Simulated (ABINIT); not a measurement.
## RbH (Fm-3m): G0W0 in ABINIT against the wavefunction cutoff in GW

How does the gap of RbH (Fm-3m) converge in the wavefunction cutoff in GW?

Main program and level: ABINIT 10.8.3; LDA and many-body steps on it, plane waves.

Report form: the programs' logs are mostly left out.

The database entry behind the starting cell differs from later determinations by our own check (0.1 to 0.3 % short, probably kX units), so it need not match the best structure at ambient conditions.

## (1) Starting point

It takes space group Fm-3m (No. 225, cubic). Conventional cell: a = 6.037 Å, b = 6.037 Å, c = 6.037 Å, α = 90.00°, β = 90.00°, γ = 90.00°. Rb has 6 H at 3.02 Å nearest. H has 6 Rb at 3.02 Å nearest. Farther neighbours are not listed.

The cell and positions come from the Crystallography Open Database and are kept as given unless a step says otherwise.

## (2) Screening, 4×4×4 mesh, 36 bands, screening to 106.1 eV

This step: ABINIT 10.8.3; RPA screening on LDA, plane waves, norm-conserving pseudopotentials.

The RPA dielectric matrix is built and inverted for each q.

File run.abi:

```
acell 3*1.0 Angstrom
rprim 
  0.000000000000 3.018500000000 3.018500000000
  3.018500000000 0.000000000000 3.018500000000
  3.018500000000 3.018500000000 0.000000000000
ntypat 2
znucl 37 1
natom 2
typat 1 2
xred 
  0.000000000000 0.000000000000 0.000000000000
  0.500000000000 0.500000000000 0.500000000000
pp_dirpath "pseudos"
pseudos "Rb.upf, H.upf"
ecut 31
ngkpt 4 4 4
nshiftk 1
shiftk 0 0 0
kptopt 1
chksymbreak 0
istwfk *1
occopt 1
irdwfk 1
optdriver 3
nband 36
ecuteps 3.9
inclvkb 2
awtr 1
symchi 1
ecutwfn 9.3
indata_prefix "in"
outdata_prefix "out"
tmpdata_prefix "tmp"
```

Started as:

```bash
$ OMP_NUM_THREADS=1 mpirun -n 4 abinit run.abi > log
```

It took 2.5 s on 4 MPI ranks of Arm Neoverse V2, shared host; peak memory 0.07 GiB; 9.8 s of CPU time.

This step gave:

| Quantity | Value |
| --- | --- |
| ε∞ with local fields, on this mesh, along the program's q direction | 2.886 |
| the same without local fields | 3.305 |
| plasma frequency | 15.82 eV |
| plane waves in the screening matrix | 137 |

Local fields lower ε∞ by 13 %.

## (3) 9.3 Ha

This step: G0W0 on LDA, plane waves, norm-conserving pseudopotentials.

Edit run.abi of step 2 so:

```diff
@@ -23,8 +23,17 @@
 irdwfk 1
-optdriver 3
+optdriver 4
 nband 36
+gwcalctyp 0
+ecutsigx 9.3
+symsigma 1
+nkptgw 2
+kptgw 
+  0.5000000000 0.0000000000 0.0000000000
+  0.0000000000 0.0000000000 0.0000000000
+bdgw 
+  3 8
+  2 9
 ecuteps 3.9
-inclvkb 2
-awtr 1
-symchi 1
+irdscr 1
+ppmodel 1
 ecutwfn 9.3
```

Elapsed: 2.7 s, on 4 MPI ranks; peak memory 0.08 GiB.

Numbers from this step:

```yaml
g0w0_gap_on_the_points_computed: 4.949 eV
starting_gap_on_the_mesh: 2.536 eV
k_of_the_valence_top: 0.5, 0, 0
k_of_the_conduction_bottom: 0.5, 0, 0
z_at_the_valence_top: 0.783
z_at_the_conduction_bottom: 0.838
least_direct_g0w0_gap_on_the_computed_points: 4.949 eV
```

## (4) Screening, 4×4×4 mesh, 36 bands, screening to 106.1 eV

This step: RPA screening on LDA, plane waves, norm-conserving pseudopotentials.

Edit run.abi of step 3 so:

```diff
@@ -23,18 +23,9 @@
 irdwfk 1
-optdriver 4
+optdriver 3
 nband 36
-gwcalctyp 0
-ecutsigx 9.3
-symsigma 1
-nkptgw 2
-kptgw 
-  0.5000000000 0.0000000000 0.0000000000
-  0.0000000000 0.0000000000 0.0000000000
-bdgw 
-  3 8
-  2 9
 ecuteps 3.9
-irdscr 1
-ppmodel 1
-ecutwfn 9.3
+inclvkb 2
+awtr 1
+symchi 1
+ecutwfn 15.5
 indata_prefix "in"
```

It took 3.3 s on 4 MPI ranks; peak memory 0.36 GiB; 13 s of CPU time.

This step gave:

```
ε∞ with local fields, on this mesh, along the program's q direction : 2.897
the same without local fields                                       : 3.316
plasma frequency                                                    : 15.83 eV
plane waves in the screening matrix                                 : 137
```

## (5) 15.5 Ha

The self-energy is evaluated for the states that the input lists, and the levels follow from it, in one-shot runs by the linearised quasiparticle equation.

This step: G0W0 on LDA, plane waves, norm-conserving pseudopotentials.

Edit run.abi of step 4 so:

```diff
@@ -23,8 +23,17 @@
 irdwfk 1
-optdriver 3
+optdriver 4
 nband 36
+gwcalctyp 0
+ecutsigx 15.5
+symsigma 1
+nkptgw 2
+kptgw 
+  0.5000000000 0.0000000000 0.0000000000
+  0.0000000000 0.0000000000 0.0000000000
+bdgw 
+  3 8
+  2 9
 ecuteps 3.9
-inclvkb 2
-awtr 1
-symchi 1
+irdscr 1
+ppmodel 1
 ecutwfn 15.5
```

It took 2.9 s on 4 MPI ranks; peak memory 0.1 GiB; 11 s of CPU time.

Numbers from this step:

- G0W0 gap on the points computed: 4.946 eV
- starting gap on the mesh: 2.536 eV
- k of the valence top: 0.5, 0, 0
- k of the conduction bottom: 0.5, 0, 0
- Z at the valence top: 0.783
- Z at the conduction bottom: 0.838
- least direct G0W0 gap on the computed points: 4.946 eV

The gap on the mesh goes from 2.54 eV to 4.95 eV, a correction of +2.41 eV.

## (6) Screening, 4×4×4 mesh, 36 bands, screening to 106.1 eV

This step: RPA screening on LDA, plane waves, norm-conserving pseudopotentials.

Edit run.abi of step 5 so:

```diff
@@ -23,18 +23,9 @@
 irdwfk 1
-optdriver 4
+optdriver 3
 nband 36
-gwcalctyp 0
-ecutsigx 15.5
-symsigma 1
-nkptgw 2
-kptgw 
-  0.5000000000 0.0000000000 0.0000000000
-  0.0000000000 0.0000000000 0.0000000000
-bdgw 
-  3 8
-  2 9
 ecuteps 3.9
-irdscr 1
-ppmodel 1
-ecutwfn 15.5
+inclvkb 2
+awtr 1
+symchi 1
+ecutwfn 23.2
 indata_prefix "in"
```

It took 3.1 s on 4 MPI ranks; peak memory 0.4 GiB.

Numbers from this step:

| Quantity | Value |
| --- | --- |
| ε∞ with local fields, on this mesh, along the program's q direction | 2.898 |
| the same without local fields | 3.317 |
| plasma frequency | 15.83 eV |
| plane waves in the screening matrix | 137 |

## (7) 23.2 Ha

This step: G0W0 on LDA, plane waves, norm-conserving pseudopotentials.

Edit run.abi of step 6 so:

```diff
@@ -23,8 +23,17 @@
 irdwfk 1
-optdriver 3
+optdriver 4
 nband 36
+gwcalctyp 0
+ecutsigx 23.2
+symsigma 1
+nkptgw 2
+kptgw 
+  0.5000000000 0.0000000000 0.0000000000
+  0.0000000000 0.0000000000 0.0000000000
+bdgw 
+  3 8
+  2 9
 ecuteps 3.9
-inclvkb 2
-awtr 1
-symchi 1
+irdscr 1
+ppmodel 1
 ecutwfn 23.2
```

It took 3 s on 4 MPI ranks; peak memory 0.13 GiB; 12 s of CPU time.

This step gave:

| Property | Result |
| --- | --- |
| G0W0 gap on the points computed | 4.945 eV |
| starting gap on the mesh | 2.536 eV |
| k of the valence top | 0.5, 0, 0 |
| k of the conduction bottom | 0.5, 0, 0 |
| least direct G0W0 gap on the computed points | 4.945 eV |

Against the run before, the gap moves by −0.001 eV.

## (8) Screening, 4×4×4 mesh, 36 bands, screening to 106.1 eV

This step: RPA screening on LDA, plane waves, norm-conserving pseudopotentials.

Edit run.abi of step 7 so:

```diff
@@ -23,18 +23,8 @@
 irdwfk 1
-optdriver 4
+optdriver 3
 nband 36
-gwcalctyp 0
-ecutsigx 23.2
-symsigma 1
-nkptgw 2
-kptgw 
-  0.5000000000 0.0000000000 0.0000000000
-  0.0000000000 0.0000000000 0.0000000000
-bdgw 
-  3 8
-  2 9
 ecuteps 3.9
-irdscr 1
-ppmodel 1
-ecutwfn 23.2
+inclvkb 2
+awtr 1
+symchi 1
 indata_prefix "in"
```

Elapsed: 4 s, on 4 MPI ranks; peak memory 0.47 GiB.

This step gave:

| Quantity | Value |
| --- | --- |
| ε∞ with local fields, on this mesh, along the program's q direction | 2.898 |
| the same without local fields | 3.317 |
| plasma frequency | 15.83 eV |
| plane waves in the screening matrix | 137 |

## (9) 31 Ha

This step: G0W0 on LDA, plane waves, norm-conserving pseudopotentials.

Edit run.abi of step 8 so:

```diff
@@ -23,8 +23,17 @@
 irdwfk 1
-optdriver 3
+optdriver 4
 nband 36
+gwcalctyp 0
+ecutsigx 31
+symsigma 1
+nkptgw 2
+kptgw 
+  0.5000000000 0.0000000000 0.0000000000
+  0.0000000000 0.0000000000 0.0000000000
+bdgw 
+  3 8
+  2 9
 ecuteps 3.9
-inclvkb 2
-awtr 1
-symchi 1
+irdscr 1
+ppmodel 1
 indata_prefix "in"
```

The job ended after 3.4 s (4 MPI ranks; peak memory 0.5 GiB).

Numbers from this step:

* G0W0 gap on the points computed: 4.944 eV
* starting gap on the mesh: 2.536 eV
* k of the valence top: 0.5, 0, 0
* k of the conduction bottom: 0.5, 0, 0
* least direct G0W0 gap on the computed points: 4.944 eV

Against the run before, the gap moves by −0.001 eV.

## (10) The runs together

Times are wall times on 4 MPI ranks of Arm Neoverse V2, shared host, good to a factor of about two. A run's time includes the screening step that it read.

| run | mesh | bands | screening cutoff (eV) | DFT gap (eV) | gap on the mesh (eV) | direct (eV) | ε∞ used | time |
| --- | --- | --- | --- | --- | --- | --- | --- | --- |
| 9.3 Ha | 4×4×4 | 36 | 106.1 | 2.536 | 4.949 | 4.949 | 2.89 | 5.2 s |
| 15.5 Ha | 4×4×4 | 36 | 106.1 | 2.536 | 4.946 | 4.946 | 2.90 | 6.2 s |
| 23.2 Ha | 4×4×4 | 36 | 106.1 | 2.536 | 4.945 | 4.945 | 2.90 | 6.2 s |
| 31 Ha | 4×4×4 | 36 | 106.1 | 2.536 | 4.944 | 4.944 | 2.90 | 7.3 s |

## (11) Results

* 9.3 Ha: 4.949 eV
* 15.5 Ha: 4.946 eV
* 23.2 Ha: 4.945 eV
* 31 Ha: 4.944 eV
* known limits: not at the basis limit; no spin-orbit coupling

**Reading.** The setting moved: wavefunction cutoff in GW. From 9.3 Ha to 31 Ha the gap moves by −0.005 eV. It holds to 0.03 eV from 9.3 Ha on. Bands and screening cutoff are coupled, so a series along one setting does not show full convergence. The exchange cutoff follows the wavefunction cutoff here. Bands and cutoff are finite, so the gap is not at the basis limit. The miss can reach some tenths of an eV and take either sign; the mesh is an error of its own. In the G0W0 runs levels were corrected at 2 k points alone, so a gap called «on the mesh» is the least over those, and an edge elsewhere would be missed. The many-body steps are scalar-relativistic: spin-orbit coupling is not in them.

[Paths, hosts, dates, memory and timing lines, banners, echoed tables and standing remarks are left out of the program output.]

[Logs are printed without paths, hosts, clocks, repeated set-up lines and the standing remarks that a program may print on its own settings, such as how far it seeks lower states.]

[Runs of the session that timed out or met a known fault of the program may be left out.]

[Hosts, paths, dates, database ids (printed as entryN), source tags and the programs' standing remarks are cut or masked in the printed files.]

[G0W0 gaps are taken among the corrected bands and points alone; a level outside them can change the order at an edge.]

[Where the unnamed code stands beside ABINIT at settings called matched, ABINIT's density can come from a denser mesh and the files from another edition; pairs whose starting gaps differed by over 0.03 eV were left out, so agreement reads better than it is.]
